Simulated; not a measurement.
# Mo (Im-3m): ballistic conductance, part 3 of 3

Is Mo (Im-3m) a good ballistic conductor?

unnamed code; plane-wave DFT, r2SCAN, PAW files; ballistic transport by layer matching (Landauer), zero bias.

So far, lead conductance per cell (G₀): step 3 (current along the normal of (100)) 1.56.

**6. Current along the normal of (211)**

The cell is set up so that its first two vectors span the (211) plane. A perfect crystal passes every channel, so the count of right-moving states at the Fermi level is the result.

System of this step: Mo. The structure is cubic, space group Im-3m (No. 229). The conventional cell has a = 3.147 Å, b = 3.147 Å, c = 3.147 Å, α = 90.00°, β = 90.00°, γ = 90.00°. Mo has 8 Mo at 2.73 Å nearest. built on the (2 1 1) plane.

File input.yaml:

```yaml
crystal:
  lattice:
    - [2.7252347214, 0.0, 0.0]
    - [0.0, 4.4502896645, 0.0]
    - [0.0, 0.0, 7.7081278073]
  atoms:
    - { symbol: Mo, position: [0.0, 0.0, 0.0] }
    - { symbol: Mo, position: [0.3333333333, 0.5, 0.1666666667] }
    - { symbol: Mo, position: [0.6666666667, 0.0, 0.3333333333] }
    - { symbol: Mo, position: [0.0, 0.5, 0.5] }
    - { symbol: Mo, position: [0.3333333333, 0.0, 0.6666666667] }
    - { symbol: Mo, position: [0.6666666667, 0.5, 0.8333333333] }
hamiltonian:
  xc: r2scan
scf:
  occupations: { method: fermi_dirac, width: 0.05 }
kpoints:
  mp_grid: { grid: [14, 9, 5] }
output:
  transmission:
    leads: [[0, 0]]
    kmesh: [30, 18]
    e_range: [-0.27, 0.27]
    de: 0.036
```

Run with:

```bash
> dft run input.yaml --threads 2 --pin off --max-ram 4096MiB --backend cpu --events-out ev --progress --plain --runs-dir out
```

Numbers of over 12 decimals in the logs are rounded to 6 here.

Log:

```text
[...]
Crystal: 6 atoms, lattice volume = 93.485 Å³
Basis set: ecut = 500 eV, 2349 PW (Γ), exchange–correlation on 80×144×240 points (64 copies of the dense FFT grid, shifted against one another)
Bands: 51, of which v1, the nominal top of the filled ones, is band 42 counted from 1 (41 counted from 0)
Symmetry: 24 space group operations
[...]
k-points: 180 of 630
[...]
SCF iter   1: F=—  HF=-29805.588754 eV  |F-HF|=—  |Δ(HF+E_count)|=         —  Δρ=9.61e-3  dr2=6.89e-2  dr2_τ=1.21e-1  ethr=1.77e-3  ⟨swp⟩=4.7  Hψ=30175  notcnv=0  defer=10
[...]
SCF iter   6: F=-29805.586581 eV  HF=-29805.586581 eV  |F-HF|=3.18e-9  |Δ(HF+E_count)|=   1.52e-7  Δρ=3.48e-6  dr2=2.76e-9  dr2_τ=1.38e-9  ethr=1.19e-10  ⟨swp⟩=4.5  Hψ=20206  notcnv=0
SCF 1 converged in 6 iterations: F = -29805.586581 eV  dr2 = 2.76e-9
[...]
transmission: 240 of 2400 steps passed
transmission: 480 of 2400 steps passed
[...]
transmission: 2400 of 2400 steps passed
SCF converged after 6 iterations
Free energy (F): -29805.586581 eV
[...]
Internal energy: -29805.558259 eV  (E = F + TS)
E sigma→0 (E₀):  -29805.572420 eV
Entropy (-TS):   -0.028321 eV (-4.720 meV/atom)
Fermi energy:    21.166744 eV
[...]
--- Band table (eV; the first three rows and the last of 180) ---
  k-point 0: bands = [... 38 lower, 18.7353, 19.6996, 19.7036, 19.7044, 22.0705, 22.0705, 22.7169, 23.0196, ... 5 higher]
  k-point 1: bands = [... 38 lower, 19.2942, 19.6294, 19.6642, 19.8552, 22.0468, 22.0779, 22.1201, 22.2054, ... 5 higher]
  k-point 2: bands = [... 38 lower, 19.4284, 19.5304, 20.0922, 20.3114, 21.0361, 21.0702, 22.2592, 22.4429, ... 5 higher]
  k-point 179: bands = [... 38 lower, 19.3269, 19.7605, 22.1062, 22.1702, 22.2286, 22.2600, 22.4342, 22.6612, ... 5 higher]
--- Transmission ---
  basis      : 121 plane waves across, 15 finite elements along
  points     : 160, standing for a mesh of 30 x 18
[...]
crystal 0  : Mo6, at the sites [0, 0], period 7.7081 Å: whole cells are its period
[...]
filled         : 13.6 meV over the level at which it is neutral
    channels       : 1.922222e0 a spin
[...]
```

Wall time 7.2 min (2 threads of AMD EPYC 9R45, shared host); peak memory 1.1 GiB; 9.1 min of CPU time.

This step gave:

- free energy: -29805.5866 eV
- energy at zero smearing: -29805.5724 eV
- Fermi energy: 21.17 eV
- cell area: 12.13 Å²
- ballistic conductance of the lead: 1.21e15 S/m²
- estimated errors of the lead's conductance: 0, 4.8, 0.4 % (band edges, k-mesh, distance from neutral)
- lead conductance per cell: 1.900 G₀

Per spin. Table of open channels, zone mean, lead by energy, zero at the Fermi level:

```csv
energy (eV),"open channels, zone mean, lead"
-0.270,1.84
-0.234,1.84
-0.198,1.8
-0.162,1.79
-0.126,1.79
-0.090,1.86
-0.054,1.86
-0.018,1.89
0.018,1.92
0.054,1.94
0.090,1.94
0.126,1.98
0.162,1.99
0.198,2.10
0.234,2.29
0.270,2.33
```

Open channels over k1 and k2. At -0.0180 eV from the Fermi level (the log's summary may quote the solved energy on the other side of it).

Ten even steps from '0' (1.00) to '9' (4.00):
```
333363333333933333933333336333
666633633366633333666333633666
666303303633636663633630330366
630000300333033033033300300003
000000003630003330003630000000
000000300330033333003300300000
333303300333333333333300330333
333333300333633333633300333333
333363300333633333633300336333
333333300333633333633300333333
333303300333333333333300330333
000000300330033333003300300000
000000003630003330003630000000
630000300333033033033300300003
666303303633636663633630330366
666633633366633333666333633666
333363333333933333933333336333
333333333333933333933333333333
```
Columns: k1 (b1) from -0.5 to 0.467; rows upwards: k2 (b2) from -0.5 to 0.444.

K parallel (0, 0); listed up to 1.5 Å⁻¹. The Im kz of the slowest decaying states by energy, zero at the Fermi level:

```csv
energy (eV),decay 1 (Å⁻¹),decay 2 (Å⁻¹),decay 3 (Å⁻¹),decay 4 (Å⁻¹)
-0.270,0.391,0.479,0.554,0.627
-0.234,0.394,0.477,0.547,0.627
-0.198,0.396,0.475,0.540,0.626
-0.162,0.399,0.473,0.532,0.625
-0.126,0.402,0.470,0.524,0.624
-0.090,0.404,0.468,0.517,0.622
-0.054,0.407,0.465,0.508,0.621
-0.018,0.409,0.463,0.500,0.620
0.018,0.411,0.460,0.492,0.618
0.054,0.413,0.457,0.483,0.617
0.090,0.416,0.454,0.474,0.615
0.126,0.418,0.451,0.464,0.613
0.162,0.420,0.448,0.455,0.611
0.198,0.422,0.445,0.445,0.609
0.234,0.423,0.434,0.442,0.607
0.270,0.423,0.425,0.439,0.604
```

The ballistic conductance of the lead is 1.2e15 S/m², 2.0 % under the 1.2e15 S/m² of the last finished run, within the error estimates, leads' steps apart, of 4 and 4.8 %.

**7. Sums over the Fermi surface**

This step: plane-wave DFT, r2SCAN, PAW files; ballistic transport by layer matching (Landauer), zero bias; Drude sums at 300 K from the states by energy.

Numbers from this step:

| Property | Result |
| --- | --- |
| neutral level | 0.01144 eV from the run's Fermi level |
| DOS at the Fermi level | 0.5420 states/eV a cell |
| DOS at the Fermi level per atom | 0.5420 states/eV an atom |
| plasma energies | 8.716, 8.716, 8.716 eV |
| r.m.s. Fermi speed | 914131 m/s |
| resistivity × relaxation time, principal values | 6.44e-22, 6.44e-22, 6.44e-22 Ω m s |
| resistivity × relaxation time | 6.44e-22 Ω m s |

Conductivity over relaxation time, 300 K, Cartesian axes of the cell (S/(m s)):

```
1552430000000000065536                  -2273                   2273
                 -2273 1552430000000000065536                   2273
                  2273                   2273 1552430000000000065536
```

The density of states, thermal kernel of 300 K by energy, zero at the neutral level; read off at these points:

```csv
energy (eV),"density of states, thermal kernel of 300 K (states/eV a cell)"
-1.50,1.16
-1.35,0.711
-1.20,0.610
-1.05,0.551
-0.95,0.524
-0.80,0.496
-0.65,0.481
-0.50,0.476
-0.35,0.481
-0.20,0.497
-0.05,0.527
0.00,0.542
0.05,0.561
0.20,0.736
0.35,0.845
0.50,0.876
0.65,0.911
0.80,0.956
0.95,1.01
1.05,1.06
1.20,1.20
1.30,1.25
1.35,1.25
1.50,1.23
```

Table of squared plasma energy, xx = yy = zz by chemical potential, zero at the neutral level:

```csv
chemical potential (eV),"squared plasma energy, xx = yy = zz (eV²)"
-1.50,95.7
-1.40,91.7
-1.35,90.2
-1.25,87.6
-1.20,86.4
-1.10,84.1
-1.00,82.1
-0.95,81.3
-0.85,79.7
-0.75,78.3
-0.70,77.7
-0.60,76.8
-0.55,76.4
-0.45,75.8
-0.35,75.5
-0.30,75.4
-0.20,75.3
-0.10,75.5
-0.05,75.7
0.00,76.0
0.05,76.3
0.10,76.8
0.20,78.9
0.30,83.9
0.35,86.4
0.45,91.2
0.55,95.4
0.60,97.3
0.70,101
0.75,102
0.85,105
0.95,107
1.00,108
1.10,109
1.20,108
1.25,107
1.35,105
1.40,104
1.50,101
```

The last column is rho x lambda for a spherical Fermi surface alone. Sharvin, by row:

```csv
run,G per area (S/m²),0.75 / (G per area) (Ω m²)
hkl100,1.22e15,6.13e-16
hkl110,1.18e15,6.38e-16
hkl111,1.24e15,6.05e-16
hkl211,1.21e15,6.18e-16
```

**8. What came out**

```yaml
sharvin_conductance_along_the_normal_of_100: 1.2e15 S/m²
sharvin_conductance_along_the_normal_of_110: 1.2e15 S/m²
sharvin_conductance_along_the_normal_of_111: 1.2e15 S/m²
sharvin_conductance_along_the_normal_of_211: 1.2e15 S/m²
dos_at_the_fermi_level_per_atom: 0.542 states/eV an atom
r_m_s_fermi_speed: 9.1e5 m/s
resistivity_x_relaxation_time: 6.4e-22 Ω m s
```

**Reading.** Mo (Im-3m) conducts ballistically at 1.2 to 1.2×10¹⁵ S/m², near copper's free-electron value, G0 k_F²/4π = 1.14×10¹⁵ S/m² for k_F = 1.36 Å⁻¹. The mean over these directions is 1.2×10¹⁵ S/m²; for a spherical Fermi surface 3/(4 G/A) would give ρλ = 6.2×10⁻¹⁶ Ω m², and narrow wires want a small ρλ. The best direction conducts 5.4 % more than the worst; with an error estimate of up to 5.8 % on each value, that isn't resolved. This Fermi surface has several sheets, so the spherical formula is a guide alone. With the measured resistivity, 5.52 µΩ cm at 300 K (CRC Handbook of Chemistry and Physics, 84th ed., 2003, Electrical Resistivity of Pure Metals), ρτ gives a relaxation time of 12 fs and a mean free path near 11 nm. A ballistic conductance counts channels; it says nothing of how often electrons scatter. 1 further run is left out: refused by the program, or repeats without effect or without named leads.

[Logs are printed without paths, hosts, clocks, repeated set-up lines and the standing remarks that a program may print on its own settings, such as how far it seeks lower states.]

[Hosts, paths, dates, database ids (printed as entryN), source tags and the programs' standing remarks are cut or masked in the printed files.]
